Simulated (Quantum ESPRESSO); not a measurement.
# Angle-resolved view of bilayer P, part 10 of 11

Wanted: the bands by layer, the work function or ionisation potential, and valence spectra of bilayer P.

Quantum ESPRESSO 7.5; DFT, PBE, plane waves, ultrasoft GBRV pseudopotentials, scalar-relativistic.

So far. Step 2 (The crystal that the slab is cut from: self-consistent …): The run ends at a pressure of 2.06 GPa, with forces up to 0.11 eV/Å. Step 4 (Projected DOS and spectra): The DOS rests on a finite mesh, so a small value at the Fermi level is uncertain. At the Fermi level the DOS is 0.17 states/eV a cell, a small value.

## (13) Constant-energy maps: self-consistent run

Analysers record intensity over the zone at fixed energy, so the same weights are taken on a square grid of wave vectors.

The input, scf.in:

```
&control
  calculation = 'scf'
  prefix = 'pes'
  outdir = './tmp'
  pseudo_dir = './pp'
  tprnfor = .true.
/
&system
  ibrav = 0
  nat = 8
  ntyp = 1
  ecutwfc = 40.0
  ecutrho = 200.0
  occupations = 'smearing'
  nbnd = 30
  smearing = 'fd'
  degauss = 0.00147
/
&electrons
  conv_thr = 8e-09
  mixing_beta = 0.3
  electron_maxstep = 120
  mixing_mode = 'local-TF'
/
ATOMIC_SPECIES
P 30.9738 p_pbe_v1.5.uspp.F.UPF
CELL_PARAMETERS angstrom
 4.379300180 0.000000000 0.000000000
 0.000000000 3.316400230 0.000000000
 0.000000000 0.000000000 22.372767320
ATOMIC_POSITIONS crystal
P 0.419311840 0.500000000 0.664745790
P 0.080688160 0.000000000 0.664745790
P 0.920000810 0.000000000 0.569292680
P 0.579999190 0.500000000 0.569292680
P 0.420000810 0.000000000 0.430707320
P 0.079999190 0.500000000 0.430707320
P 0.919311840 0.500000000 0.335254210
P 0.580688160 0.000000000 0.335254210
K_POINTS automatic
6 8 1 0 0 0
```

Launch:

```
$ OMP_NUM_THREADS=1 mpirun -n 8 pw.x -nk 4 -in scf.in > scf.out
```

The program printed:

```text
[banner, memory and clock lines left out]
Program PWSCF v.7.5 starts

          URL

     Message from routine setup:
     using ibrav=0 with symmetry is DISCOURAGED, use correct ibrav instead

     bravais-lattice index     =            0
     lattice parameter (alat)  =       8.2757  a.u.
     unit-cell volume          =    2192.7441 (a.u.)^3
     number of atoms/cell      =            8
     number of atomic types    =            1
     number of electrons       =        40.00
     number of Kohn-Sham states=           30
     kinetic-energy cutoff     =      40.0000  Ry
     charge density cutoff     =     200.0000  Ry
     scf convergence threshold =      8.0E-09
     mixing beta               =       0.3000
     number of iterations used =            8  local-TF  mixing
     Exchange-correlation=  SLA  PW   PBX  PBC
                           (   1   4   3   4   0   0   0)

     celldm(1)=   8.275678  celldm(2)=   0.000000  celldm(3)=   0.000000
     celldm(4)=   0.000000  celldm(5)=   0.000000  celldm(6)=   0.000000

     crystal axes: (cart. coord. in units of alat)
               a(1) = (   1.000000   0.000000   0.000000 )
               a(2) = (   0.000000   0.757290   0.000000 )
               a(3) = (   0.000000   0.000000   5.108754 )

     reciprocal axes: (cart. coord. in units 2 pi/alat)
               b(1) = (  1.000000  0.000000  0.000000 )
               b(2) = (  0.000000  1.320498  0.000000 )
               b(3) = (  0.000000  0.000000  0.195742 )

     PseudoPot. # 1 for P  read from file:
     ./pp/p_pbe_v1.5.uspp.F.UPF
     Pseudo is Ultrasoft + core correction, Zval =  5.0
     Generated by new atomic code, or converted to UPF format
     Using radial grid of  903 points,  6 beta functions with:
                l(1) =   0
                l(2) =   0
                l(3) =   1
                l(4) =   1
                l(5) =   2
                l(6) =   2
     Q(r) pseudized with  8 coefficients,  rinner =    1.300   1.300   1.300
                                                       1.300   1.300

     atomic species   valence    mass     pseudopotential
     P                 5.00    30.97380     P ( 1.00)

      8 Sym. Ops., with inversion, found ( 6 have fractional translation)

   Cartesian axes

     site n.     atom                  positions (alat units)
         1        P      tau(   1) = (   0.4193118   0.3786450   3.3960227  )
         2        P      tau(   2) = (   0.0806882   0.0000000   3.3960227  )
         3        P      tau(   3) = (   0.9200008   0.0000000   2.9083763  )
         4        P      tau(   4) = (   0.5799992   0.3786450   2.9083763  )
         5        P      tau(   5) = (   0.4200008   0.0000000   2.2003777  )
         6        P      tau(   6) = (   0.0799992   0.3786450   2.2003777  )
         7        P      tau(   7) = (   0.9193118   0.3786450   1.7127313  )
         8        P      tau(   8) = (   0.5806882   0.0000000   1.7127313  )

     number of k points=    20  Fermi-Dirac smearing, width (Ry)=  0.0015
                       cart. coord. in units 2pi/alat
        k(    1) = (   0.0000000   0.0000000   0.0000000), wk =   0.0416667
        k(    2) = (   0.0000000   0.1650623   0.0000000), wk =   0.0833333
        k(    3) = (   0.0000000   0.3301245   0.0000000), wk =   0.0833333
        k(    4) = (   0.0000000   0.4951868   0.0000000), wk =   0.0833333
        k(    5) = (   0.0000000  -0.6602490   0.0000000), wk =   0.0416667
        k(    6) = (   0.1666667   0.0000000   0.0000000), wk =   0.0833333
        k(    7) = (   0.1666667   0.1650623   0.0000000), wk =   0.1666667
        k(    8) = (   0.1666667   0.3301245   0.0000000), wk =   0.1666667
        k(    9) = (   0.1666667   0.4951868   0.0000000), wk =   0.1666667
        k(   10) = (   0.1666667  -0.6602490   0.0000000), wk =   0.0833333
        k(   11) = (   0.3333333   0.0000000   0.0000000), wk =   0.0833333
        k(   12) = (   0.3333333   0.1650623   0.0000000), wk =   0.1666667
        k(   13) = (   0.3333333   0.3301245   0.0000000), wk =   0.1666667
        k(   14) = (   0.3333333   0.4951868   0.0000000), wk =   0.1666667
        k(   15) = (   0.3333333  -0.6602490   0.0000000), wk =   0.0833333
        k(   16) = (  -0.5000000   0.0000000   0.0000000), wk =   0.0416667
        k(   17) = (  -0.5000000   0.1650623   0.0000000), wk =   0.0833333
        k(   18) = (  -0.5000000   0.3301245   0.0000000), wk =   0.0833333
        k(   19) = (  -0.5000000   0.4951868   0.0000000), wk =   0.0833333
        k(   20) = (  -0.5000000  -0.6602490   0.0000000), wk =   0.0416667

     Dense  grid:   104675 G-vectors     FFT dimensions: (  40,  30, 192)

     Smooth grid:    75031 G-vectors     FFT dimensions: (  36,  30, 180)

     Initial potential from superposition of free atoms

     starting charge      39.9987, renormalised to      40.0000

     negative rho (up, down):  1.137E-04 0.000E+00
     Starting wfcs are   32 randomized atomic wfcs

     per-process dynamical memory:    48.9 Mb

     Self-consistent Calculation

     iteration #  1     ecut=    40.00 Ry     beta= 0.30
     Davidson diagonalization with overlap
     ethr =  1.00E-02,  avg # of iterations =  3.4

     Threshold (ethr) on eigenvalues was too large:
     Diagonalizing with lowered threshold

     Davidson diagonalization with overlap
     ethr =  2.85E-04,  avg # of iterations =  4.1

     negative rho (up, down):  3.420E-06 0.000E+00

     total energy              =    -124.14092792 Ry
     estimated scf accuracy    <       0.11792850 Ry

     iteration #  2     ecut=    40.00 Ry     beta= 0.30
     Davidson diagonalization with overlap
     ethr =  2.95E-04,  avg # of iterations =  1.0

     total energy              =    -124.12518695 Ry
     estimated scf accuracy    <       0.07441532 Ry

     iteration #  3     ecut=    40.00 Ry     beta= 0.30
     Davidson diagonalization with overlap
     ethr =  1.86E-04,  avg # of iterations =  1.0

     total energy              =    -124.12809188 Ry
     estimated scf accuracy    <       0.00314503 Ry

     iteration #  4     ecut=    40.00 Ry     beta= 0.30
     Davidson diagonalization with overlap
     ethr =  7.86E-06,  avg # of iterations =  7.7

     total energy              =    -124.12812154 Ry
     estimated scf accuracy    <       0.00223877 Ry

     iteration #  5     ecut=    40.00 Ry     beta= 0.30
     Davidson diagonalization with overlap
     ethr =  5.60E-06,  avg # of iterations =  2.2

     total energy              =    -124.12808450 Ry
     estimated scf accuracy    <       0.00083677 Ry

[...]
negative rho (up, down):  8.438E-05 0.000E+00

     total energy              =    -124.12837474 Ry
     estimated scf accuracy    <       0.00007202 Ry

     iteration #  9     ecut=    40.00 Ry     beta= 0.30
     Davidson diagonalization with overlap
     ethr =  1.80E-07,  avg # of iterations =  3.4

     negative rho (up, down):  5.627E-04 0.000E+00

     total energy              =    -124.12841753 Ry
     estimated scf accuracy    <       0.00001368 Ry

     iteration # 10     ecut=    40.00 Ry     beta= 0.30
     Davidson diagonalization with overlap
     ethr =  3.42E-08,  avg # of iterations =  4.7

     negative rho (up, down):  2.433E-04 0.000E+00

     total energy              =    -124.12843035 Ry
     estimated scf accuracy    <       0.00000366 Ry

     iteration # 11     ecut=    40.00 Ry     beta= 0.30
     Davidson diagonalization with overlap
     ethr =  9.14E-09,  avg # of iterations =  2.9

     negative rho (up, down):  2.904E-04 0.000E+00

     total energy              =    -124.12843070 Ry
     estimated scf accuracy    <       0.00000029 Ry

     iteration # 12     ecut=    40.00 Ry     beta= 0.30
     Davidson diagonalization with overlap
     ethr =  7.13E-10,  avg # of iterations =  4.2

     negative rho (up, down):  3.034E-04 0.000E+00

     total energy              =    -124.12843110 Ry
     estimated scf accuracy    <       0.00000009 Ry

     iteration # 13     ecut=    40.00 Ry     beta= 0.30
     Davidson diagonalization with overlap
     ethr =  2.26E-10,  avg # of iterations =  2.5

     negative rho (up, down):  3.134E-04 0.000E+00

     total energy              =    -124.12843110 Ry
     estimated scf accuracy    <       0.00000004 Ry

     iteration # 14     ecut=    40.00 Ry     beta= 0.30
     Davidson diagonalization with overlap
     ethr =  9.07E-11,  avg # of iterations =  2.5

     negative rho (up, down):  3.132E-04 0.000E+00

     End of self-consistent calculation

          k = 0.0000 0.0000 0.0000 (  9433 PWs)   bands (ev):

   -14.5434 -14.4222 -11.9843 -11.6950  -8.2840  -8.2148  -5.4722  -4.9120
    -4.1450  -4.0298  -3.7630  -3.6148  -2.9259  -2.8326  -1.4768  -1.2337
    -1.0786  -0.9764   0.2850   1.1080   1.3605   1.9505   2.0317   2.2580
     3.2466   3.4189   4.1016   4.2039   4.9845   5.0681

          k = 0.0000 0.1651 0.0000 (  9377 PWs)   bands (ev):

   -14.3581 -14.2379 -11.7917 -11.5033  -8.4194  -8.3724  -5.3167  -4.7689
    -4.2387  -4.0476  -3.9797  -3.6958  -3.6329  -3.6072  -1.9391  -1.8742
    -1.3843  -0.8767   0.3143   0.9364   1.5257   2.0903   3.1658   3.3286
     3.4327   3.6148   4.4569   4.5443   5.1847   5.2712

          k = 0.0000 0.3301 0.0000 (  9397 PWs)   bands (ev):

   -13.8076 -13.6905 -11.2165 -10.9312  -9.0647  -9.0472  -5.5411  -5.3920
    -4.8779  -4.5233  -4.4987  -4.3784  -3.5021  -3.1651  -2.4127  -2.0387
    -1.2524  -0.7535   0.0696   0.2462   1.7266   1.8336   2.2413   2.7255
     3.7404   3.9987   4.1045   4.5159   5.0588   5.4305

          k = 0.0000 0.4952 0.0000 (  9364 PWs)   bands (ev):

   -12.9109 -12.8000 -10.3311 -10.2673 -10.2585  -9.9881  -7.3456  -7.1042
    -4.4800  -4.4719  -4.3017  -3.9398  -2.7938  -2.5462  -2.1278  -1.8169
    -1.4855  -1.1040  -0.7940  -0.5655   1.6022   1.6813   2.3316   2.5577
     2.6374   2.6854   3.3774   3.4900   3.7051   3.9447

          k = 0.0000-0.6602 0.0000 (  9356 PWs)   bands (ev):

   -11.7136 -11.7136 -11.6149 -11.6149  -8.9629  -8.9629  -8.6952  -8.6952
    -4.1103  -4.1103  -3.9993  -3.9993  -2.0823  -2.0823  -2.0483  -2.0483
    -1.5502  -1.5502  -1.1986  -1.1986   1.9939   1.9939   1.9940   1.9940
     2.4790   2.4790   2.5813   2.5813   4.1729   4.1729

          k = 0.1667 0.0000 0.0000 (  9397 PWs)   bands (ev):

   -14.3859 -14.2691 -12.0906 -11.8827  -8.5037  -8.4321  -5.8323  -5.7430
[...]
2.9886   3.0763   3.9032   3.9306   5.2727   5.3196

          k = 0.1667 0.1651 0.0000 (  9396 PWs)   bands (ev):

[...]
3.5910   3.6799   4.4024   4.4826   4.8715   5.1458

          k = 0.1667 0.3301 0.0000 (  9358 PWs)   bands (ev):

[...]
3.3918   3.4918   4.5952   4.7639   5.4789   5.6027

          k = 0.1667 0.4952 0.0000 (  9356 PWs)   bands (ev):

[...]
3.1071   3.2297   3.2795   3.5266   4.9448   5.0750

          k = 0.1667-0.6602 0.0000 (  9360 PWs)   bands (ev):

[...]
3.5898   3.5898   3.7378   3.7378   4.2483   4.2487

          k = 0.3333 0.0000 0.0000 (  9360 PWs)   bands (ev):

[...]
3.2301   3.6534   3.7555   3.9395   4.7166   4.9664

          k = 0.3333 0.1651 0.0000 (  9352 PWs)   bands (ev):

[...]
3.7222   3.9131   3.9392   4.1553   4.4539   4.8034

          k = 0.3333 0.3301 0.0000 (  9360 PWs)   bands (ev):

[...]
4.0236   4.1148   4.7166   5.2513   5.7187   5.8166

          k = 0.3333 0.4952 0.0000 (  9353 PWs)   bands (ev):

[...]
3.9736   4.1954   4.3970   4.5969   5.1728   5.5327

          k = 0.3333-0.6602 0.0000 (  9386 PWs)   bands (ev):

[...]
3.7223   3.7223   4.1087   4.1087   5.6992   5.6994

          k =-0.5000 0.0000 0.0000 (  9352 PWs)   bands (ev):

[...]
3.8981   3.8981   4.0320   4.0320   4.1198   4.1198

          k =-0.5000 0.1651 0.0000 (  9356 PWs)   bands (ev):

[...]
3.6860   3.6860   4.4390   4.4390   4.7799   4.7799

          k =-0.5000 0.3301 0.0000 (  9330 PWs)   bands (ev):

[...]
-4.9639  -4.9639  -4.7537  -4.7537  -2.6687  -2.6687  -1.9397  -1.9397
    -1.0502  -1.0502  -0.5157  -0.5157   3.2769   3.2769   3.7835   3.7835
     4.2630   4.2630   4.7673   4.7673   6.0499   6.0501

          k =-0.5000 0.4952 0.0000 (  9376 PWs)   bands (ev):

   -11.7801 -11.7801 -11.7297 -11.7297  -8.5340  -8.5340  -8.4238  -8.4238
    -5.3320  -5.3320  -4.9657  -4.9657  -3.3093  -3.3093  -2.9024  -2.9024
    -1.2561  -1.2561  -0.5853  -0.5853   3.1246   3.1246   3.8858   3.8858
     4.5335   4.5335   4.5702   4.5702   6.0678   6.0678

          k =-0.5000-0.6602 0.0000 (  9372 PWs)   bands (ev):

   -11.2112 -11.2112 -11.2112 -11.2112  -9.1437  -9.1437  -9.1437  -9.1437
    -4.5182  -4.5182  -4.5182  -4.5182  -4.1131  -4.1131  -4.1131  -4.1131
    -0.7585  -0.7585  -0.7585  -0.7585   3.1267   3.1267   3.1267   3.1267
     5.1344   5.1344   5.1344   5.1344   6.2463   6.2463

     the Fermi energy is     1.2343 ev

!    total energy              =    -124.12843114 Ry
     estimated scf accuracy    <          2.9E-09 Ry
     smearing contrib. (-TS)   =      -0.00000163 Ry
     internal energy E=F+TS    =    -124.12842951 Ry

     The total energy is F=E-TS. E is the sum of the following terms:
     one-electron contribution =    -822.36635921 Ry
     hartree contribution      =     421.50004159 Ry
     xc contribution           =     -47.26537172 Ry
     ewald contribution        =     324.00325982 Ry

     convergence has been achieved in  14 iterations

     negative rho (up, down):  3.132E-04 0.000E+00

     Forces acting on atoms (cartesian axes, Ry/au):

     atom    1 type  1   force =     0.00032849   -0.00000000    0.00279468
     atom    2 type  1   force =    -0.00032849    0.00000000    0.00279468
     atom    3 type  1   force =    -0.00027536   -0.00000000    0.00011118
     atom    4 type  1   force =     0.00027536    0.00000000    0.00011118
     atom    5 type  1   force =    -0.00027536    0.00000000   -0.00011118
     atom    6 type  1   force =     0.00027536   -0.00000000   -0.00011118
     atom    7 type  1   force =     0.00032849   -0.00000000   -0.00279468
     atom    8 type  1   force =    -0.00032849    0.00000000   -0.00279468

     Total force =     0.005659     Total SCF correction =     0.000132

     XML data file, charge density, pseudopotentials, collected wavefunctions

                                        0.00s GPU  (     361 calls)
```

Run time: 54 s. Hardware: 8 MPI ranks of Arm Neoverse N1, shared host; 7.2 min of CPU time.

Numbers from this step:

- free energy: -1688.8533 eV
- Fermi energy: 1.234 eV
- gap on the k-mesh: 0.2525 eV

(Continued in part 11 of 11.)

[Logs are printed without paths, hosts, clocks, repeated set-up lines and the standing remarks that a program may print on its own settings, such as how far it seeks lower states.]

[Hosts, paths, dates, database ids (printed as entryN), source tags and the programs' standing remarks are cut or masked in the printed files.]

[Maps of the electrostatic potential energy from the unnamed code leave out the sawtooth potential of an applied field or a dipole correction, so their vacuum need not be flat; work functions include it.]
